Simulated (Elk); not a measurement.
# MnSi: which magnetic order is lowest

Does MnSi prefer parallel or opposed moments, or none?

Calculated with Elk 11.2.3 (patched build); PBE; all-electron APW+lo, Dirac cores, scalar-relativistic bands.

**What experiment says.**

“On Curie temperature of B20-MnSi films” (2022, pmc:9525690) quotes from earlier work for MnSi, B20 cubic (bulk, literature value): moment (saturation moment per Mn) 0.4 μB [Literature value used as input for phase content; rounded, temperature and field not …].

The database entry behind the starting cell differs from later determinations by our own check (0.1 to 0.3 % short, probably kX units), so it need not match the best structure at ambient conditions.

**1. Set-up**

Symmetry: P2_13, No. 198, cubic system. Conventional cell: a = 4.548 Å, b = 4.548 Å, c = 4.548 Å, α = 90.00°, β = 90.00°, γ = 90.00°. Mn has 7 Si at 2.30 to 2.53 Å nearest. Nearest to Si lie 7 Mn at 2.30 to 2.53 Å. Farther neighbours are not listed.

As a file:

```cif
data_structure
_symmetry_space_group_name_H-M 'P 1'
_symmetry_Int_Tables_number 1
_cell_length_a 4.5480
_cell_length_b 4.5480
_cell_length_c 4.5480
_cell_angle_alpha 90.000
_cell_angle_beta 90.000
_cell_angle_gamma 90.000
_cell_volume 94.07
loop_
_atom_site_label
_atom_site_type_symbol
_atom_site_fract_x
_atom_site_fract_y
_atom_site_fract_z
_atom_site_occupancy
Mn1 Mn 0.13800 0.13800 0.13800 1
Mn2 Mn 0.36200 0.86200 0.63800 1
Mn3 Mn 0.63800 0.36200 0.86200 1
Mn4 Mn 0.86200 0.63800 0.36200 1
Si5 Si 0.84600 0.84600 0.84600 1
Si6 Si 0.65400 0.15400 0.34600 1
Si7 Si 0.34600 0.65400 0.15400 1
Si8 Si 0.15400 0.34600 0.65400 1
```

**2. Run 1 (ferro ++++)**

The parallel start comes first: it fits the smallest cell, keeps the most symmetry and shows whether parallel moments form.

The last three numbers of an atom's line are a seed field in its sphere. It points against the wanted moment and shrinks by the factor reducebf each loop.

elk.in reads:

```
tasks
  0
  33
  73

xctype
  20

rgkmax
  7.0

nempty
  8

swidth
  0.005512

reducebf
  0.5

epsengy
  1e-05

maxscl
  100

lmaxi
  3

spinpol
  .true.

sppath
  './'

avec
  8.59447441480 0.00000000000 0.00000000000
  0.00000000000 8.59447441480 0.00000000000
  0.00000000000 0.00000000000 8.59447441480

atoms
  2
  'Mn.in'
  4
  0.1380000000 0.1380000000 0.1380000000   0.000000 0.000000 -0.175000
  0.3620000000 0.8620000000 0.6380000000   0.000000 0.000000 -0.175000
  0.6380000000 0.3620000000 0.8620000000   0.000000 0.000000 -0.175000
  0.8620000000 0.6380000000 0.3620000000   0.000000 0.000000 -0.175000
  'Si.in'
  4
  0.8460000000 0.8460000000 0.8460000000   0.000000 0.000000 0.000000
  0.6540000000 0.1540000000 0.3460000000   0.000000 0.000000 0.000000
  0.3460000000 0.6540000000 0.1540000000   0.000000 0.000000 0.000000
  0.1540000000 0.3460000000 0.6540000000   0.000000 0.000000 0.000000

ngridk
  8 8 8

plot3d
  0 0 0
  1 0 0
  0 1 0
  0 0 1
  23 23 23
```

On the command line:

```
OMP_NUM_THREADS=4 elk
```

Numbers of over 12 decimals in the logs are rounded to 6 here.

Log:

```text
Warning(init1): few empty states an atom for a second variation :    8.000000000
 they are its basis, with spin, DFT+U, afieldc (12 by default), in Hartree-Fock and RDMFT; 30 and more for pressures
Warning(gndstate): core states of species 2 leak from the muffin-tin :   0.2818454806E-02

--- INFO.OUT ---
┌─────────────────────────┐
│ Elk code version 11.2.3 │
└─────────────────────────┘

All units are atomic (Hartree, Bohr, etc.)

┌─────────────────────────────────────────────────┐
│ Ground-state run starting from atomic densities │
└─────────────────────────────────────────────────┘

Lattice vectors :
   8.594474415       0.000000000       0.000000000
   0.000000000       8.594474415       0.000000000
   0.000000000       0.000000000       8.594474415

Reciprocal lattice vectors :
  0.7310726641       0.000000000       0.000000000
   0.000000000      0.7310726641       0.000000000
   0.000000000       0.000000000      0.7310726641

Unit cell volume      :    634.8307707
Brillouin zone volume :   0.3907343892

Muffin-tin inner radius fraction :   0.1000000000E-01

Nuclei treated as point charges

Species : 1 (Mn)
 parameters loaded from : Mn.in
 name : manganese
 nuclear charge    :   -25.00000000
 electronic charge :    25.00000000
 atomic mass :    100145.9370
 muffin-tin radius :    2.241772891
 number of radial points in muffin-tin :    993
 inner part over the whole radius :   0.9998414852E-02
 number on inner part of muffin-tin    :    699
 approximate nuclear radius :   0.7074591925E-04
 number of mesh points to nuclear radius :    331
 atomic positions (lattice), magnetic fields (Cartesian) :
  1 :   0.00000000  0.00000000  0.00000000    0.00000000  0.00000000 -0.17500000
  2 :   0.22400000  0.72400000  0.50000000    0.00000000  0.00000000 -0.17500000
  3 :   0.50000000  0.22400000  0.72400000    0.00000000  0.00000000 -0.17500000
  4 :   0.72400000  0.50000000  0.22400000    0.00000000  0.00000000 -0.17500000

Species : 2 (Si)
 parameters loaded from : Si.in
 name : silicon
 nuclear charge    :   -14.00000000
 electronic charge :    14.00000000
 atomic mass :    51196.73458
 muffin-tin radius :    2.054958483
 number of radial points in muffin-tin :    793
 inner part over the whole radius :   0.9914721466E-02
 number on inner part of muffin-tin    :    552
 approximate nuclear radius :   0.5963282101E-04
 number of mesh points to nuclear radius :    247
 atomic positions (lattice), magnetic fields (Cartesian) :
  1 :   0.70800000  0.70800000  0.70800000    0.00000000  0.00000000  0.00000000
  2 :   0.51600000  0.01600000  0.20800000    0.00000000  0.00000000  0.00000000
  3 :   0.20800000  0.51600000  0.01600000    0.00000000  0.00000000  0.00000000
  4 :   0.01600000  0.20800000  0.51600000    0.00000000  0.00000000  0.00000000

Total number of atoms per unit cell :    8
Total muffin-tin volume :    334.1636290
 ratio of muffin-tin to unit cell volume :   0.5263822178

Spin treatment :
 spin-polarised
 global magnetic field (Cartesian) :    0.000000000       0.000000000       0.000000000
 collinear magnetisation in z-direction

Number of Bravais lattice symmetries :   48
Number of crystal symmetries         :   12
Crystal has no inversion symmetry
Complex Hermitian eigensolver will be used

k-point grid :      8     8     8
k-point offset :    0.000000000       0.000000000       0.000000000
k-point set is reduced with full crystal symmetry group
Total number of k-points :       56

Muffin-tin radius times maximum |G+k| :    7.000000000
 using average radius
Maximum |G+k| for APW functions       :    3.258290728
Maximum (1/2)|G+k|²                   :    5.308229236
Maximum |G| for potential and density :    12.00000000
Constant for pseudocharge density :    7
 order of it for each species :   14  14
 order of it for pair densities of each species (exact exchange by exxq0 0: 14) :   11   8
Radial integration step length :    1

G-vector grid sizes :     35    35    35
Number of G-vectors :    18613

Maximum angular momentum used for
 APW functions            :    8
 outer part of muffin-tin :    6
 inner part of muffin-tin :    3

Total nuclear charge    :   -156.0000000
Total core charge       :    80.00000000
Total valence charge    :    76.00000000
Total excess charge     :    0.000000000
Total electronic charge :    156.0000000

Effective Wigner radius, rₛ :   0.9904097806

Number of empty states         :     64
Total number of valence states :    206
Total number of core states    :     80

Third-order local-orbitals added for an l without core states : T
Total number of local-orbitals :    108

Exchange-correlation functional :     20     0     0
 Perdew-Burke-Ernzerhof, Phys. Rev. Lett. 77, 3865 (1996)
 gradient requirement :    1
 generalised gradient approximation (GGA)

Smearing type :    3
 Fermi-Dirac
Smearing width :   0.5512000000E-02
Effective electronic temperature (K) :    1740.551937

Mixing type :    3
 Broyden mixing, J. Phys. A: Math. Gen. 17, L317 (1984)

Kohn-Sham potential initialised from atomic data

┌──────────────────────────────┐
│ Self-consistent loop started │
└──────────────────────────────┘

┌─────────────────┐
│ Loop number : 1 │
└─────────────────┘

Energies :
 Fermi                       :     0.300594
 sum of occupied eigenvalues :     -3317.8359412273
 electron kinetic            :      5851.0104512621
 core electron kinetic       :      5357.8969493769
 Coulomb                     :     -11354.450760341
 Coulomb potential           :     -8781.3493869093
 nuclear-nuclear             :     -1060.1769766773
 electron-nuclear            :     -11841.981822950
 Hartree                     :      1547.7080392855
 Madelung                    :     -6963.7760668868
 xc potential                :     -387.13015459428
 xc effective B-field        :    -0.294782
 external B-field            :      0.000000
 exchange                    :     -285.99204262631
 correlation                 :     -6.928984
 electron entropic           :    -0.12679113282212E-01
 total energy                :     -5796.3740144282
 (external B-field energy excluded from total)

Density of states at Fermi energy :    124.6168857
 (states/Hartree/unit cell)

Estimated indirect band gap :   0.2353656825E-03
 from k-point 21 to k-point 32
Estimated direct band gap   :   0.2780253527E-02
 at k-point 21

Charges :
 core                        :    80.00000000
 valence                     :    76.00000000
 interstitial                :    13.16907919
 muffin-tins (core leakage)
  species : 1 (Mn)
   atom 1                    :    23.81546648     ( -0.2207487579E-06)
   atom 2                    :    23.81546648     ( -0.2207487579E-06)
[...]
exchange                    :     -285.99725723613
 correlation                 :     -6.928975
 electron entropic           :    -0.12703700085034E-01
 total energy                :     -5801.8880355545
 (external B-field energy excluded from total)

Density of states at Fermi energy :    124.9100466
 (states/Hartree/unit cell)

Estimated indirect band gap :   0.2180471665E-03
 from k-point 21 to k-point 32
Estimated direct band gap   :   0.2861088786E-02
 at k-point 21

Charges :
 core                        :    80.00000000
 valence                     :    76.00000000
 interstitial                :    13.16679550
 muffin-tins (core leakage)
  species : 1 (Mn)
   atom 1                    :    23.81519986     ( -0.2207489374E-06)
   atom 2                    :    23.81519986     ( -0.2207489374E-06)
   atom 3                    :    23.81519986     ( -0.2207489374E-06)
   atom 4                    :    23.81519986     ( -0.2207489374E-06)
  species : 2 (Si)
   atom 1                    :    11.89310126     (  0.2998856782E-02)
   atom 2                    :    11.89310126     (  0.2998856782E-02)
   atom 3                    :    11.89310126     (  0.2998856782E-02)
   atom 4                    :    11.89310126     (  0.2998856782E-02)
 total in muffin-tins        :    142.8332045
 total calculated charge     :    155.9876967
 total charge                :    156.0000000
 error                       :   0.1230334957E-01

Moments :
 interstitial                :  -0.1259949910
 muffin-tins
  species : 1 (Mn)
   atom 1                    :    1.930152311
   atom 2                    :    1.930152311
   atom 3                    :    1.930152311
   atom 4                    :    1.930152311
  species : 2 (Si)
   atom 1                    :  -0.8625089941E-01
   atom 2                    :  -0.8625089941E-01
   atom 3                    :  -0.8625089941E-01
   atom 4                    :  -0.8625089941E-01
 total in muffin-tins        :    7.375605648
 total moment                :    7.249610657

RMS change in Kohn-Sham potential (target) :    4.976668522     (  0.1000000000E-05)
Absolute change in total energy (target)   :    5.514021126     (  0.1000000000E-04)

[... loops 3 to 18 left out ...]

┌──────────────────┐
│ Loop number : 19 │
└──────────────────┘

Energies :
 Fermi                       :     0.400920
 sum of occupied eigenvalues :     -3305.5245595850
 electron kinetic            :      5855.8275496186
 core electron kinetic       :      5357.9323530424
 Coulomb                     :     -11357.647765378
 Coulomb potential           :     -8781.5942466352
 nuclear-nuclear             :     -1060.1769766773
 electron-nuclear            :     -11848.050887674
 Hartree                     :      1550.5800989732
 Madelung                    :     -6966.8506420602
 xc potential                :     -379.67392004478
 xc effective B-field        :    -0.83944653920874E-01
 external B-field            :      0.000000
 exchange                    :     -286.11844437811
 correlation                 :     -6.938180
 electron entropic           :    -0.17173884929196E-01
 total energy                :     -5794.8940137258
 (external B-field energy excluded from total)

Density of states at Fermi energy :    165.8795697
 (states/Hartree/unit cell)

Estimated indirect band gap :   0.3203951554E-03
 from k-point 3 to k-point 16
Estimated direct band gap   :   0.3762537831E-02
 at k-point 3

Charges :
 core                        :    80.00000000
 valence                     :    76.00000000
 interstitial                :    13.04583065
 muffin-tins (core leakage)
  species : 1 (Mn)
   atom 1                    :    23.78367055     ( -0.2207494045E-06)
   atom 2                    :    23.78367055     ( -0.2207494045E-06)
   atom 3                    :    23.78367055     ( -0.2207494045E-06)
   atom 4                    :    23.78367055     ( -0.2207494045E-06)
  species : 2 (Si)
   atom 1                    :    11.95487179     (  0.2818454997E-02)
   atom 2                    :    11.95487179     (  0.2818454997E-02)
   atom 3                    :    11.95487179     (  0.2818454997E-02)
   atom 4                    :    11.95487179     (  0.2818454997E-02)
 total in muffin-tins        :    142.9541694
 total calculated charge     :    155.9884154
 total charge                :    156.0000000
 error                       :   0.1158460196E-01

Moments :
 interstitial                :  -0.2303681466E-01
 muffin-tins
  species : 1 (Mn)
   atom 1                    :   0.9742217190
   atom 2                    :   0.9742217190
   atom 3                    :   0.9742217190
   atom 4                    :   0.9742217190
  species : 2 (Si)
   atom 1                    :  -0.4442998793E-01
   atom 2                    :  -0.4442998793E-01
   atom 3                    :  -0.4442998793E-01
   atom 4                    :  -0.4442998793E-01
 total in muffin-tins        :    3.719166924
 total moment                :    3.696130109

RMS change in Kohn-Sham potential (target) :   0.2681879191E-06 (  0.1000000000E-05)
Absolute change in total energy (target)   :   0.1431854798E-05 (  0.1000000000E-04)

Convergence targets achieved

┌──────────────────┐
│ Loop number : 20 │
└──────────────────┘

Energies :
 Fermi                       :     0.400919
 sum of occupied eigenvalues :     -3305.5245802380
 electron kinetic            :      5855.8275405023
 core electron kinetic       :      5357.9323425071
 Coulomb                     :     -11357.647775139
 Coulomb potential           :     -8781.5942426710
 nuclear-nuclear             :     -1060.1769766773
 electron-nuclear            :     -11848.050911913
 Hartree                     :      1550.5801134513
 Madelung                    :     -6966.8506538040
 xc potential                :     -379.67393905261
 xc effective B-field        :    -0.83939521989605E-01
 external B-field            :      0.000000
 exchange                    :     -286.11844236454
 correlation                 :     -6.938180
 electron entropic           :    -0.17174066632605E-01
 total energy                :     -5794.8940310544
 (external B-field energy excluded from total)

Density of states at Fermi energy :    165.8814117
 (states/Hartree/unit cell)

Estimated indirect band gap :   0.3191098962E-03
 from k-point 3 to k-point 16
Estimated direct band gap   :   0.3761209914E-02
 at k-point 3

Charges :
 core                        :    80.00000000
 valence                     :    76.00000000
 interstitial                :    13.04582997
 muffin-tins (core leakage)
  species : 1 (Mn)
   atom 1                    :    23.78367102     ( -0.2207494401E-06)
   atom 2                    :    23.78367102     ( -0.2207494401E-06)
   atom 3                    :    23.78367102     ( -0.2207494401E-06)
   atom 4                    :    23.78367102     ( -0.2207494401E-06)
  species : 2 (Si)
   atom 1                    :    11.95487149     (  0.2818454806E-02)
   atom 2                    :    11.95487149     (  0.2818454806E-02)
   atom 3                    :    11.95487149     (  0.2818454806E-02)
   atom 4                    :    11.95487149     (  0.2818454806E-02)
 total in muffin-tins        :    142.9541700
 total calculated charge     :    155.9884154
 total charge                :    156.0000000
 error                       :   0.1158459876E-01

Moments :
 interstitial                :  -0.2302651827E-01
 muffin-tins
  species : 1 (Mn)
   atom 1                    :   0.9741901348
   atom 2                    :   0.9741901348
   atom 3                    :   0.9741901348
   atom 4                    :   0.9741901348
  species : 2 (Si)
   atom 1                    :  -0.4442715327E-01
   atom 2                    :  -0.4442715327E-01
   atom 3                    :  -0.4442715327E-01
   atom 4                    :  -0.4442715327E-01
 total in muffin-tins        :    3.719051926
 total moment                :    3.696025408

┌──────────────────────────────┐
│ Self-consistent loop stopped │
└──────────────────────────────┘

Warning : core states of species 2 leak from the muffin-tin :   0.2818454806E-02

Wrote STATE.OUT
```

Wall time 13 min (4 threads of Arm Neoverse V1, shared host); peak memory 0.6 GiB.

Spin moment in the muffin-tin sphere by atom:

| atom | spin moment in the muffin-tin sphere (μB) |
| --- | --- |
| Mn1 | 0.974 |
| Mn2 | 0.974 |
| Mn3 | 0.974 |
| Mn4 | 0.974 |
| Si5 | -0.044 |
| Si6 | -0.044 |
| Si7 | -0.044 |
| Si8 | -0.044 |

This step gave:

```
density of states at the Fermi level : 6.096 states/eV/cell
moment between the spheres           : -0.02303 μB
magnetization                        : 3.696 μB
final state                          : ferromagnetic
```

After 20 cycles the largest moment stands at 0.974 μB.

(Part 1 of 2 ends here.)

[Logs and program files are shortened in this print: banners, set-up blocks, solver, clock and traceback lines can be left out without a mark of their own.]

[Logs are printed without paths, hosts, clocks, repeated set-up lines and the standing remarks that a program may print on its own settings, such as how far it seeks lower states.]

[Hosts, paths, dates, database ids (printed as entryN), source tags and the programs' standing remarks are cut or masked in the printed files.]

[Where a cell is said to come from a database of computed structures, the database is the Materials Project.]
